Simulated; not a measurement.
# Charge state −1 of Sb_C in SiC (P6_3mc), part 2 of 2

Wanted: the geometry of Sb_C at charge −1 in SiC (P6_3mc), and the states that it brings. We take a cell of 108 host atoms with 1 C taken out and 1 Sb put in.

Plane-wave PAW DFT, r2SCAN; relaxation and single points of a defect supercell at fixed charge in a uniform background.

So far: Starting point; Relaxation, r2SCAN.

**3. Single point**

Level of this step: plane-wave PAW DFT, r2SCAN; single point of a charged defect supercell on the structure relaxed with r2SCAN; PAW set soft_1.

Defect states can disperse in a cell of this size, so the energy is taken again at a 2×2×2 shifted mesh, on the relaxed structure. This run also reports how far each state near the gap is spread.

The sampling is now a 2×2×2 shifted mesh.

File qm1.point/input.yaml:

```yaml
crystal:
  checkpoint: "../qm1.relax.run"
  host: checkpoint
total_charge: -1
basis:
  ecutwfc: 500
  xc_grid: 2
hamiltonian:
  xc: r2scan
  pseudopotentials: { kind: paw, paw: { folder: soft_1 } }
kpoints:
  mp_grid: { grid: [2, 2, 2], shift: [0.5, 0.5, 0.5] }
scf:
  occupations: { method: fermi_dirac, width: 0.01 }
  max_iter: 80
output:
  forces: true
  eigenvalues: true
  charged_corrections:
    epsilon: [7.09, 7.09, 7.35]
    static_epsilon: [10.43, 10.43, 10.95]
    defect_position: [0.555556, 0.444444, 0.541528]
  eigenstates: { localisation: true }
  populations: true
  band_densities: [{ bands: [v1, v1] }, { bands: [c1, c1] }]
  write_density: true
  write_potential: true
  volumetric_format: npy
  elf: true
checkpoint:
  read: "../qm1.relax.run"
  write: "../qm1.point.run"
  compress: false
  write_wavefunctions: false
  write_every: 100000
```

On the command line:

```bash
$ dft run input.yaml --threads 4 --pin off --max-ram 15073MiB --backend cpu --events-out ev --progress --plain --runs-dir out
```

Numbers of over 12 decimals in the logs are rounded to 6 here.

Log:

```text
[...]
crystal.checkpoint: the structure is that of <dir>, a `relax` run, at its step 8: its result, under r2scan at a charge of -1 e; 108 atoms read, 0 with a starting moment; crystal.structure_sha256 for this input is
[...]
Crystal: 108 atoms, lattice volume = 1116.095 Å³
Basis set: ecut = 500 eV, 28399 PW (Γ), exchange–correlation on 144×144×240 points (8 copies of the dense FFT grid, shifted against one another)
Bands: 330, of which v1, the nominal top of the filled ones, is band 222 counted from 1 (221 counted from 0)
Symmetry: 1 space group operations
[...]
k-points: 4 of 8 (time reversal used)
[...]
SCF iter   8: F=-54358.479569 eV  HF=-54358.479569 eV  |F-HF|=3.07e-8  |Δ(HF+E_count)|=   1.52e-7  Δρ=1.35e-6  dr2=5.88e-8  dr2_τ=1.44e-9  ethr=2.25e-11  ⟨swp⟩=13.5  Hψ=10741  notcnv=0
SCF 1 converged in 8 iterations: F = -54358.479569 eV  dr2 = 5.88e-8
[...]
SCF converged after 8 iterations
Free energy (F): -54358.479569 eV
[...]
Internal energy: -54358.477781 eV  (E = F + TS)
E sigma→0 (E₀):  -54358.478675 eV
Entropy (-TS):   -0.001788 eV (-0.017 meV/atom)
Fermi energy:    12.195194 eV
[...]
--- Forces (eV/Å), atoms counted from 1 ---
  atom   1  Si    -0.06701205     0.03517156    -0.00306259
  atom   2  Si     0.02383466    -0.00259296     0.02566746
  [... 20 atoms left out ...]
  atom  23  C     -0.07157119     0.06212759    -0.05587338
  [... 23 atoms left out ...]
  atom  47  C     -0.00789417     0.06573430    -0.00618617
  [... 3 atoms left out ...]
  atom  51  Si    -0.01248736     0.00986194    -0.10365601
  [... 1 atom left out ...]
  atom  53  Si     0.22859672     0.19084282     0.10637980
  [... 5 atoms left out ...]
  atom  59  Sb     0.01272622    -0.01616608     0.00869965
  [... 11 atoms left out ...]
  atom  71  C     -0.08526541     0.04410984    -0.05189978
  [... 17 atoms left out ...]
  atom  89  Si     0.18326153    -0.08395641     0.00918796
  [... 5 atoms left out ...]
  atom  95  C     -0.05052134     0.04378768     0.00364795
  [... 5 atoms left out ...]
  atom 101  Si    -0.07023434    -0.29495565     0.09869128
  [... 5 atoms left out ...]
  atom 107  C     -0.06575350     0.15200227    -0.15311442
  [... 1 atom left out ...]
  max |Σ_I F_I| component: 4.13e-2 eV/Å
[...]
F Makov-Payne    = n/a  (the rows are of the electrons' constant alone; dft place-levels tells what screens the charge)
[...]
--- Band table (eV) ---
[...]
[... further k-points left out ...]
--- Löwdin populations: 108 sites ---
  site symbol       q [e]
     0     Si      2.9423
     1     Si      2.9392
  [... 20 atoms left out ...]
    22      C      4.9850
  [... 23 atoms left out ...]
    46      C      4.9861
  [... 3 atoms left out ...]
    50     Si      3.2201
  [... 1 atom left out ...]
    52     Si      3.2219
  [... 5 atoms left out ...]
    58     Sb     14.7018
  [... 11 atoms left out ...]
    70      C      4.9851
  [... 17 atoms left out ...]
    88     Si      3.2221
  [... 5 atoms left out ...]
    94      C      4.9857
  [... 5 atoms left out ...]
   100     Si      3.2221
  [... 5 atoms left out ...]
   106      C      4.9847
  [... 1 atom left out ...]
  spilling = 0.010668 (of n_electrons = 444.000000)
--- Band densities, each state counted as filled ---
  window                                       electrons  max residual (eV)  cut levels
  bands: [v1, v1]                               2.000000             3.3e-9           0
  bands: [c1, c1]                               2.000000             2.4e-4           0
```

It took 3.9 min on 4 threads of Arm Neoverse V1, shared host; peak memory 8.1 GiB; 15 min of CPU time.

Reading the cycles: dr2 is the Hartree energy of the density residual (eV), the measure of convergence; HF is the Harris–Foulkes estimate of the energy, which meets the free energy F at convergence.

Under r2SCAN at a 2×2×2 shifted mesh the largest force component on this structure is 0.35 eV/Å, so it isn't at rest in these settings.

States next to the filling edge at the first k-point, on the run's own zero (eigenstates.tsv). The participation number counts the atoms that a state is spread over, of 108; bands count from 0.

```tsv
spin	band	energy (eV)	occupation	participation	largest share on	share
both	216	9.159	2.00	63.7	C43	0.04
both	217	9.249	2.00	72.0	C31	0.03
both	218	9.463	2.00	26.5	Sb59	0.14
both	219	9.774	2.00	17.0	Sb59	0.18
both	220	9.931	2.00	13.6	Sb59	0.19
both	221	12.146	1.99	61.1	Si51	0.05
both	222	12.462	0.00	78.8	Si88	0.02
both	223	12.591	0.00	71.8	Si76	0.03
both	224	12.837	0.00	81.4	Si75	0.03
both	225	13.002	0.00	101.1	Si101	0.02
both	226	13.392	0.00	44.5	Si51	0.08
```

Under r2SCAN at the first k-point of a 2×2×2 shifted mesh, the highest filled state is spread over 61 of 108 atoms, and the lowest empty one, 0.32 eV above it, is spread over 79 of 108 atoms.

Löwdin populations of the atoms near the centre, and their excess over far atoms of the same element, which can also hold differences between inequivalent host sites (the log counts sites from 0):

```tsv
atom	distance from the centre (Å)	electrons	excess
Sb59	0.07	14.702	-
Si89	2.25	3.222	0.274
Si53	2.32	3.222	0.273
Si101	2.32	3.222	0.274
Si51	2.40	3.220	0.272
C95	3.13	4.986	-0.001
C47	3.13	4.986	-0.001
C71	3.14	4.985	-0.002
```

Smooth density of the highest filled band in the ac plane at fractional y = 0.444, through the centre, with atoms of Si and C and Sb within 0.45 Å of it.

Values in units of 1e-2 Å⁻³, 13 rows by 16 columns, each cell a mean:
```
0.1 0.0 0.1 0.1 0.1 0.1 0.1 0.2 0.2 0.2 0.2 0.1 0.0 0.1 0.1 0.1
0.0 0.0 0.1 0.0 0.1 0.1 0.2 0.1 0.2 0.2 0.1 0.2 0.2 0.1 0.0 0.1
0.2 0.1 0.3 0.3 0.3 0.2 0.2 1.4 3.6 3.8 1.8 0.3 0.1 0.2 0.3 0.4
0.2 0.1 0.4 0.5 0.3 0.3 0.3 0.6 2.4 2.8 0.9 0.2 0.2 0.3 0.5 0.5
0.2 0.2 0.1 0.1 0.2 0.2 0.2 0.2 0.2 0.2 0.3 0.3 0.2 0.1 0.1 0.2
0.1 0.1 0.3 0.4 0.5 0.1 0.1 0.5 0.2 0.1 0.3 0.1 0.1 0.3 0.4 0.3
0.1 0.1 0.3 0.5 0.5 0.3 0.2 0.2 0.2 0.2 0.1 0.1 0.3 0.5 0.4 0.2
0.1 0.1 0.0 0.0 0.0 0.1 0.2 0.1 0.1 0.0 0.1 0.1 0.1 0.0 0.0 0.0
0.1 0.1 0.2 0.1 0.0 0.1 0.1 0.2 0.1 0.1 0.1 0.1 0.0 0.0 0.1 0.2
0.0 0.0 0.1 0.1 0.1 0.1 0.1 0.1 0.4 0.4 0.1 0.0 0.0 0.1 0.1 0.1
0.0 0.0 0.1 0.1 0.1 0.0 0.0 0.0 0.2 0.2 0.1 0.1 0.1 0.0 0.1 0.1
0.0 0.1 0.0 0.0 0.0 0.0 0.1 0.0 0.0 0.0 0.1 0.1 0.1 0.0 0.0 0.0
0.0 0.0 0.0 0.0 0.0 0.0 0.0 0.1 0.1 0.1 0.0 0.0 0.0 0.0 0.0 0.0
```
Columns run along a (9.2 Å), rows up along c (15.1 Å). Atoms in or near the plane, at fractional coordinates: Si at (0.22, 0.33), Si at (0.22, 0.67), C at (0.22, 0.21), C at (0.22, 0.54), Si at (0.55, 0.33), Si at (0.56, 0.70), C at (0.56, 0.21), Sb at (0.55, 0.55), Si at (0.89, 0.33), Si at (0.89, 0.67), C at (0.89, 0.21), C at (0.89, 0.54).

Smooth density of the lowest empty band in the ac plane at fractional y = 0.444, through the centre, with atoms of Si and C and Sb within 0.45 Å of it.

Ten steps, logarithmic in the rise over the least value, from '0' (0.01 × 1e-2 Å⁻³) to '9' (1.09 × 1e-2 Å⁻³), each cell a mean:
```
64578888875566666546888888
43456666542344444334667766
12333332212222221123333322
23454432213454432245554332
33455555423566665434565554
31135665431257776420245555
32124565433124554321024554
33332233444333321011122233
54334455554444443100233355
32224544333454444310123444
10135666302444334431256542
21235777421232234432357643
34443333320022322234543322
33456776540145554445666654
42467887631467776543578876
45677665434677666655666655
67888534556676457777775446
67776566555666446777765555
45656798644567677666578865
88756899888877898776578988
99863467899974467887655568
77752035788752145666420246
66544555554554455654345555
64577888865676666655788887
```
Columns run along a (9.2 Å), rows up along c (15.1 Å). Atoms in or near the plane, at fractional coordinates: Si at (0.22, 0.33), Si at (0.22, 0.67), C at (0.22, 0.21), C at (0.22, 0.54), Si at (0.55, 0.33), Si at (0.56, 0.70), C at (0.56, 0.21), Sb at (0.55, 0.55), Si at (0.89, 0.33), Si at (0.89, 0.67), C at (0.89, 0.21), C at (0.89, 0.54).

Valence density in the ac plane at fractional y = 0.444, through the centre, with atoms of Si and C and Sb within 0.45 Å of it. It is the smooth field of the valence electrons, not physical close to the nuclei.

Ten steps, logarithmic in the rise over the least value, from '0' (0 e/Å³) to '9' (12 e/Å³), each cell a mean:
```
22210000122210001222210001
12210000122210000122100001
33321001233321001233310001
34331001234321001334321012
22211000122211111222210001
12211001122222222222110001
33322222233332123333322222
33332112332232122322332123
21122222211123332111122222
10123443211235653210134443
22235554322358996321245554
32345554322347885322245554
21222222211222322221122222
12111001111111111111111011
33322122222222122222222122
33332112333332113333332123
21222222221222222211222222
10123443210124443100134442
21235555321245554321245554
32234554322345554322345554
21222222221222222222222222
12210000122210000122110001
33321001233321001233310001
34431001234321001344321012
```
Columns run along a (9.2 Å), rows up along c (15.1 Å). Atoms in or near the plane, at fractional coordinates: Si at (0.22, 0.33), Si at (0.22, 0.67), C at (0.22, 0.21), C at (0.22, 0.54), Si at (0.55, 0.33), Si at (0.56, 0.70), C at (0.56, 0.21), Sb at (0.55, 0.55), Si at (0.89, 0.33), Si at (0.89, 0.67), C at (0.89, 0.21), C at (0.89, 0.54).

From the caveats of place-levels on the r2SCAN run of this state at a 2×2×2 shifted mesh, each cut to its opening words:

- charge −1: it parts from the run at its places by a charge that spreads by about 3 Å along one vector (1.4 Å or more is wide), by its potential at epsilon [7.09, 7.09, [...]
- charge −1: a band-filling correction moves a carrier to the host's band edge, which changes its energy by -0.167 eV
- charge −1: its alignment with the host at atomic sites is doubtful: the mean over the far sites moves by -0.0672 eV from their farther parts to their nearer, more than [...]
- charge −1: the host's ions (past the first shell or, of a walk that freed a part, those that it held) aren't shown at rest: they stand up to 0.108 Å off their sites, 3.86 [...]
- charge −1: its sublattices stand up to 0.0436 Å off the host's, which by the two runs' forces adds about +0.03 eV to its energy against the host's, and moves the band [...]

**4. Results**

| Quantity | Value |
| --- | --- |
| charge | −1 |
| total moment | none, the run has no spin polarisation |
| energy gained in the first finished relaxation of this state as set up | 19.04 eV, from the randomly displaced start |
| largest displacement from the ideal sites | 0.50 Å |
| neighbours of Sb59 | Si 2.31, Si 2.32, Si 2.32, Si 2.33, C 3.10, C 3.11, C 3.11, C 3.14, C 3.15, C 3.16, C 3.16, C 3.16 Å |
| move of Sb59 off its site | 0.07 Å |
| highest filled state at the first k-point | spread over 61 of 108 atoms |
| lowest empty state at the first k-point | 0.32 eV above it, spread over 79 of 108 atoms |

What this shows: At charge −1 the cell relaxes by 19.04 eV from its start (a figure that depends in part on that start) in its first finished relaxation; after the last one (r2SCAN) atoms stand up to 0.50 Å from the ideal sites; at the first k-point the highest filled state is spread over 61 of 108 atoms and the lowest empty one lies 0.32 eV above it. place-levels (r2SCAN) holds charge −1 at 0 μB (lowest) and 2 μB (0.09 eV over the lowest), and puts (0/−1) at 2.49 eV (with band filling) above the valence top, with a gap of 2.37 eV. The energy fell by 19.041 eV from the randomly displaced start; against the sites as typed, Si51 ends farthest off, by 0.50 Å, once the mean shift is taken out. Against a neutral run at the same places, place-levels reads the difference in charge as wide (2.99 Å where it is widest against the cell, wide from 1.39 Å); the carrier so read can be that of either run. Under r2SCAN at a 2×2×2 shifted mesh, the place-levels run that reads this state adds a band-filling term of -0.17 eV, which it does where it finds carriers beyond a band edge of the host. Limits: r2SCAN makes the gap too small and tends to spread out bound carriers; spin–orbit coupling, which can matter with heavy atoms, is left out; force components of up to 0.35 eV/Å remain in a run at the final settings.

[Logs are printed without paths, hosts, clocks, repeated set-up lines and the standing remarks that a program may print on its own settings, such as how far it seeks lower states.]

[Hosts, paths, dates, database ids (printed as entryN), source tags and the programs' standing remarks are cut or masked in the printed files.]

[A defect's name tells the site on which it was built; relaxed atoms can leave that site.]

[For some hosts the program warned that the k-mesh of the response run may be too coarse for force constants and the static dielectric constant; such warnings are not shown here.]
